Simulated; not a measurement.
# Magnetic state of Fe3Ge from several starts, part 2 of 2

Aim: find out whether Fe3Ge carries moments, and which collinear order costs least.

Plane-wave spin-polarised DFT; first run at PBEsol; each input names its own settings.

So far, largest site moment (μB): step 2 (run 1 (ferro ++++++)) 2.15; step 3 (order 2, typed as antiferro ++−+−−) 1.78; step 4 (order 3, typed as antiferro q=(0,1/2,0) +−+−+−+−+−+−) 1.96; step 5 (run 4 (antiferro +−+−+−)) 1.87.

## 6. Run 5 (antiferro q=(0,1/2,0) +−+−+−+−−+−+)

Level of this step: PBEsol; plane-wave spin-polarised DFT, collinear, default PAW files, self-consistent single point.

The cell is doubled to 16 atoms to hold this order.

File input.yaml:

```yaml
crystal:
  lattice:
    - [5.169, 0.0, 0.0]
    - [-5.169, 8.9529706244, 0.0]
    - [0.0, 0.0, 4.222]
  atoms:
    - { symbol: Fe, position: [0.839, 0.339, 0.25], spin: 2.8 }
    - { symbol: Fe, position: [0.839, 0.839, 0.25], spin: -2.8 }
    - { symbol: Fe, position: [0.161, 0.4195, 0.75], spin: 2.8 }
    - { symbol: Fe, position: [0.161, 0.9195, 0.75], spin: -2.8 }
    - { symbol: Fe, position: [0.322, 0.0805, 0.25], spin: 2.8 }
    - { symbol: Fe, position: [0.322, 0.5805, 0.25], spin: -2.8 }
    - { symbol: Fe, position: [0.161, 0.161, 0.75], spin: 2.8 }
    - { symbol: Fe, position: [0.161, 0.661, 0.75], spin: -2.8 }
    - { symbol: Fe, position: [0.839, 0.0805, 0.25], spin: -2.8 }
    - { symbol: Fe, position: [0.839, 0.5805, 0.25], spin: 2.8 }
    - { symbol: Fe, position: [0.678, 0.4195, 0.75], spin: -2.8 }
    - { symbol: Fe, position: [0.678, 0.9195, 0.75], spin: 2.8 }
    - { symbol: Ge, position: [0.3333333333, 0.3333333334, 0.25] }
    - { symbol: Ge, position: [0.3333333333, 0.8333333333, 0.25] }
    - { symbol: Ge, position: [0.6666666667, 0.1666666666, 0.75] }
    - { symbol: Ge, position: [0.6666666667, 0.6666666666, 0.75] }
magnetization:
  spin_polarized: true
kpoints:
  mp_grid: { grid: [8, 4, 10] }
hamiltonian:
  xc: pbesol
scf:
  occupations: { method: fermi_dirac, width: 0.15 }
  lower_state_search: "off"
checkpoint:
  write: ground.run
  compress: false
  write_wavefunctions: false
  write_every: 100000
```

Command:

```
$ dft run input.yaml --threads 8 --pin off --max-ram 15360MiB --backend cpu --events-out ev --progress --plain --runs-dir out
```

Numbers of over 12 decimals in the logs are rounded to 6 here.

The program printed:

```text
[...]
Crystal: 16 atoms, lattice volume = 195.385 Å³
Basis set: ecut = 420 eV, 3811 PW (Γ)
Bands: 171, of which v1, the nominal top of the filled ones, is band 124 counted from 1 (123 counted from 0)
Symmetry: 4 space group operations
[...]
k-points: 78 of 320 (time reversal used)
[...]
Starting moments: Σ|m| = 33.6 μB on 12 of 16 sites
[...]
Free energy (F): -70400.572178 eV
[...]
Internal energy: -70398.924283 eV  (E = F + TS)
E sigma→0 (E₀):  -70399.748230 eV
Entropy (-TS):   -1.647895 eV (-102.993 meV/atom)
Fermi energy:    17.543048 eV
[...]
[key lines of the parts left out:]
SCF converged after 35 iterations
Magnetization: 0.0000 μB (124.0000 up, 124.0000 down)
```

It took 3.2 min on 8 threads of Arm Neoverse V2, shared host; peak memory 4.2 GiB; 25 min of CPU time.

The run ends antiferromagnetic, with moments up to 1.84 μB, 106 meV an atom above the first run in free energy.

## 7. Start 6: antiferro q=(0,0,1/2) +−+−+−+−+−−+

The cell is doubled to 16 atoms to hold this order.

This run holds the same structure in another cell (b 10.338 → 5.169 Å, c 4.222 → 8.444 Å).

File input.yaml:

```yaml
crystal:
  lattice:
    - [5.169, 0.0, 0.0]
    - [-2.5845, 4.4764853122, 0.0]
    - [0.0, 0.0, 8.444]
  atoms:
    - { symbol: Fe, position: [0.839, 0.678, 0.125], spin: 2.8 }
    - { symbol: Fe, position: [0.839, 0.678, 0.625], spin: -2.8 }
    - { symbol: Fe, position: [0.161, 0.839, 0.375], spin: 2.8 }
    - { symbol: Fe, position: [0.161, 0.839, 0.875], spin: -2.8 }
    - { symbol: Fe, position: [0.322, 0.161, 0.125], spin: 2.8 }
    - { symbol: Fe, position: [0.322, 0.161, 0.625], spin: -2.8 }
    - { symbol: Fe, position: [0.161, 0.322, 0.375], spin: 2.8 }
    - { symbol: Fe, position: [0.161, 0.322, 0.875], spin: -2.8 }
    - { symbol: Fe, position: [0.839, 0.161, 0.125], spin: 2.8 }
    - { symbol: Fe, position: [0.839, 0.161, 0.625], spin: -2.8 }
    - { symbol: Fe, position: [0.678, 0.839, 0.375], spin: -2.8 }
    - { symbol: Fe, position: [0.678, 0.839, 0.875], spin: 2.8 }
    - { symbol: Ge, position: [0.3333333333, 0.6666666667, 0.125] }
    - { symbol: Ge, position: [0.3333333333, 0.6666666667, 0.625] }
    - { symbol: Ge, position: [0.6666666667, 0.3333333333, 0.375] }
    - { symbol: Ge, position: [0.6666666667, 0.3333333333, 0.875] }
magnetization:
  spin_polarized: true
kpoints:
  mp_grid: { grid: [8, 8, 5] }
hamiltonian:
  xc: pbesol
scf:
  occupations: { method: fermi_dirac, width: 0.15 }
  lower_state_search: "off"
checkpoint:
  write: ground.run
  compress: false
  write_wavefunctions: false
  write_every: 100000
```

The program printed:

```text
[...]
Crystal: 16 atoms, lattice volume = 195.385 Å³
Basis set: ecut = 420 eV, 3791 PW (Γ)
Bands: 171, of which v1, the nominal top of the filled ones, is band 124 counted from 1 (123 counted from 0)
Symmetry: 2 space group operations
[...]
k-points: 93 of 320 (time reversal used)
[...]
Starting moments: Σ|m| = 33.6 μB on 12 of 16 sites
[...]
Free energy (F): -70401.127170 eV
[...]
Internal energy: -70399.642649 eV  (E = F + TS)
E sigma→0 (E₀):  -70400.384910 eV
Entropy (-TS):   -1.484521 eV (-92.783 meV/atom)
Fermi energy:    17.584343 eV
[...]
[key lines of the parts left out:]
SCF converged after 30 iterations
Magnetization: 0.0000 μB (124.0000 up, 124.0000 down)
```

Elapsed: 97 s, on 8 threads; peak memory 3.9 GiB.

The run ends antiferromagnetic, with moments up to 2.05 μB, 71.1 meV an atom above the first run in free energy.

## 8. The states side by side

Lowest of the starts tried; no proof of the ground state. Ranking, by row:

| typed order | final state | order kept | energy over the lowest (meV an atom) | energy (meV a magnetic atom) | largest moment (μB) | net moment (μB a cell) | atoms |
| --- | --- | --- | --- | --- | --- | --- | --- |
| ferro ++++++ | ferromagnetic | yes | 0 | 0 | 2.149 | 12.65 | 8 |
| antiferro q=(0,1/2,0) +-+-+-+-+-+- | antiferromagnetic | yes | 62.52 | 83.36 | 1.958 | 0 | 16 |
| antiferro q=(0,0,1/2) +-+-+-+-+--+ | antiferromagnetic | yes | 71.08 | 94.77 | 2.053 | 0 | 16 |
| antiferro +-+-+- | antiferromagnetic | yes | 84.43 | 112.6 | 1.874 | 0 | 8 |
| antiferro q=(0,1/2,0) +-+-+-+--+-+ | antiferromagnetic | yes | 105.8 | 141 | 1.836 | 0 | 16 |
| antiferro ++-+-- | antiferromagnetic | yes | 113.3 | 151.1 | 1.781 | 0 | 8 |

## 9. Against a Heisenberg model

Couplings from a run on the lowest state (constrained moments), the nearest shells, then any above a tenth of the largest J:

| pair | distance (Å) | mean J (meV) | range within the shell (meV) |
| --- | --- | --- | --- |
| Fe–Fe | 2.50 | 20.8 | 0 |
| Fe–Fe | 2.56 | 15.8 | 0 |
| Fe–Fe | 2.67 | 20.9 | 0 |
| Fe–Fe | 3.57 | 7.63 | 0 |
| Fe–Fe | 3.70 | -1.36 | 0 |
| Fe–Fe | 4.22 | 0.0652 | 0 |
| Fe–Fe | 4.48 | -1.59 | 0 |
| Fe–Fe | 4.51 | -0.930 | 0 |
| Fe–Fe | 4.90 | -2.89 | 0 |
| Fe–Fe | 5.17 | -1.10 | 7.5 |

With E = −Σ J e·e over ordered pairs, summed pair by pair out to 6.43 Å, the orders cost (meV a magnetic atom):

| typed order | self-consistent | from the couplings |
| --- | --- | --- |
| ferro ++++++ | 0.0 | 0.0 |
| antiferro q=(0,1/2,0) +-+-+-+-+-+- | 83.4 | 99.0 |
| antiferro q=(0,0,1/2) +-+-+-+-+--+ | 94.8 | 118.5 |
| antiferro +-+-+- | 112.6 | 128.8 |
| antiferro q=(0,1/2,0) +-+-+-+--+-+ | 141.0 | 177.5 |
| antiferro ++-+-- | 151.1 | 186.6 |

## 10. Summary of results

- lowest state found: ferromagnetic (typed ferro ++++++)
- largest site moment in that state: 2.15 μB
- net moment a cell in that state: 12.7 μB
- next state: antiferromagnetic, 83.4 meV a magnetic atom higher

Of the runs that finished, the ferromagnetic state from the start «ferro ++++++» lies lowest, with moments up to 2.15 μB, 83 meV a magnetic atom below the next, an antiferromagnetic state. The couplings rank the orders as the self-consistent runs do; the largest miss is 36.5 meV, on an order at 141 meV. These are free energies at a smearing of 0.15 eV; extrapolated to zero width the step to the next state is 99.9 meV a magnetic atom.

Caveats: Only free energies at a smearing of 0.15 eV are compared; with states at the Fermi level the differences shift at zero width. Only 6 distinct collinear end states were compared; further patterns, canted and longer-period orders are not in the ranking. The cell is a database entry; whether it is the phase that this substance takes at low temperature was not checked, so the results belong to this structure alone. The program's own search for lower states was off in the run that this rests on.

[Logs and program files are shortened in this print: banners, set-up blocks, solver, clock and traceback lines can be left out without a mark of their own.]

[Logs are printed without paths, hosts, clocks, repeated set-up lines and the standing remarks that a program may print on its own settings, such as how far it seeks lower states.]

[Hosts, paths, dates, database ids (printed as entryN), source tags and the programs' standing remarks are cut or masked in the printed files.]

[Where a cell is said to come from a database of computed structures, the database is the Materials Project.]
